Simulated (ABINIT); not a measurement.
A series of runs on AgBr (Bromargyrite).

It takes space group Fm-3m (No. 225, cubic). Conventional cell: a = 5.774 Å, b = 5.774 Å, c = 5.774 Å, α = 90.00°, β = 90.00°, γ = 90.00°. Nearest to Ag lie 6 Br at 2.89 Å. Nearest to Br lie 6 Ag at 2.89 Å. Farther neighbours and most contacts between anions are not listed.

```cif
data_structure
_symmetry_space_group_name_H-M 'P 1'
_symmetry_Int_Tables_number 1
_cell_length_a 4.0832
_cell_length_b 4.0832
_cell_length_c 4.0832
_cell_angle_alpha 60.000
_cell_angle_beta 60.000
_cell_angle_gamma 60.000
_cell_volume 48.14
loop_
_atom_site_label
_atom_site_type_symbol
_atom_site_fract_x
_atom_site_fract_y
_atom_site_fract_z
_atom_site_occupancy
Ag1 Ag 0.00000 0.00000 0.00000 1
Br2 Br 0.50000 0.50000 0.50000 1
```

The cell and positions come from the Crystallography Open Database and are kept as given unless a step says otherwise.

Binding of the lowest exciton below the direct gap on several meshes. The term is the screened Coulomb energy of one cell of the mesh. Program: ABINIT 10.8.3.

| run | mesh cell's Coulomb term (eV) | binding (eV) |
| --- | --- | --- |
| 12×12×12 | 0.1548 | 0.166 |
| 10×10×10 | 0.1857 | 0.195 |
| 8×8×8 | 0.2322 | 0.240 |
| 4×4×4 | 0.4644 | 0.450 |

Question: Fit the values against the mesh cell's Coulomb term by a straight line and predict the withheld run, 6×6×6 (mesh cell's Coulomb term = 0.3096). How good is the prediction?

Least squares: the means are x = 0.2593 and y = 0.263 eV; Σ(x − x̄)(y − ȳ) = 0.05397 and Σ(x − x̄)² = 0.05912, so the slope is 0.9129.

binding: 0.026 +0.9129 x eV, with an r.m.s. residual of 0.001 eV. It predicts 0.309 eV; the run gave 0.314 eV, a miss of +0.005 eV, 2 % of the range of the series. The prediction is good.

The binding follows the mesh's own term while the mesh is too coarse to resolve the exciton, and levels off only beyond that, so no converged binding can be read from this line.

Limits: not at the basis limit; d shell near the gap, gap tends to lie low; no spin-orbit coupling; coarse k mesh.

Wall times in the study that this comes from, which may hold more runs than are used here (ABINIT, PBE, AgBr, 2 atoms, cutoff 37 Ha), all on 8 MPI ranks of Arm Neoverse V2, shared host:

| run | k-mesh | bands | empty bands | screening cutoff | wall time |
| --- | --- | --- | --- | --- | --- |
| SCF | 6×6×6 | – | – | – | 6.4 s |
| states at fixed density | 4×4×4 | 130 | – | – | 29 s |
| BSE | 4×4×4 | 14 | 1 | 3 Ha | 2.6 s |
| states at fixed density | 6×6×6 | 25 | – | – | 4.5 s |
| BSE | 6×6×6 | 14 | 1 | 3 Ha | 7.9 s |
| states at fixed density | 8×8×8 | 25 | – | – | 6.9 s |
| BSE | 8×8×8 | 14 | 1 | 3 Ha | 40 s |
| states at fixed density | 10×10×10 | 25 | – | – | 9.3 s |
| BSE | 10×10×10 | 14 | 1 | 3 Ha | 3 min |
| states at fixed density | 12×12×12 | 25 | – | – | 13 s |
| BSE | 12×12×12 | 14 | 1 | 3 Ha | 12 min |

Each time is that of one step. Some steps read the files of earlier runs, which need not all be listed here.

[Paths, hosts, dates, memory and timing lines, banners, echoed tables and standing remarks are left out of the program output.]

[Logs are printed without paths, hosts, clocks, repeated set-up lines and the standing remarks that a program may print on its own settings, such as how far it seeks lower states.]

[Runs of the session that timed out or met a known fault of the program may be left out.]

[Hosts, paths, dates, database ids (printed as entryN), source tags and the programs' standing remarks are cut or masked in the printed files.]

[G0W0 gaps are taken among the corrected bands and points alone; a level outside them can change the order at an edge.]

[Where the unnamed code stands beside ABINIT at settings called matched, ABINIT's density can come from a denser mesh and the files from another edition; pairs whose starting gaps differed by over 0.03 eV were left out, so agreement reads better than it is.]
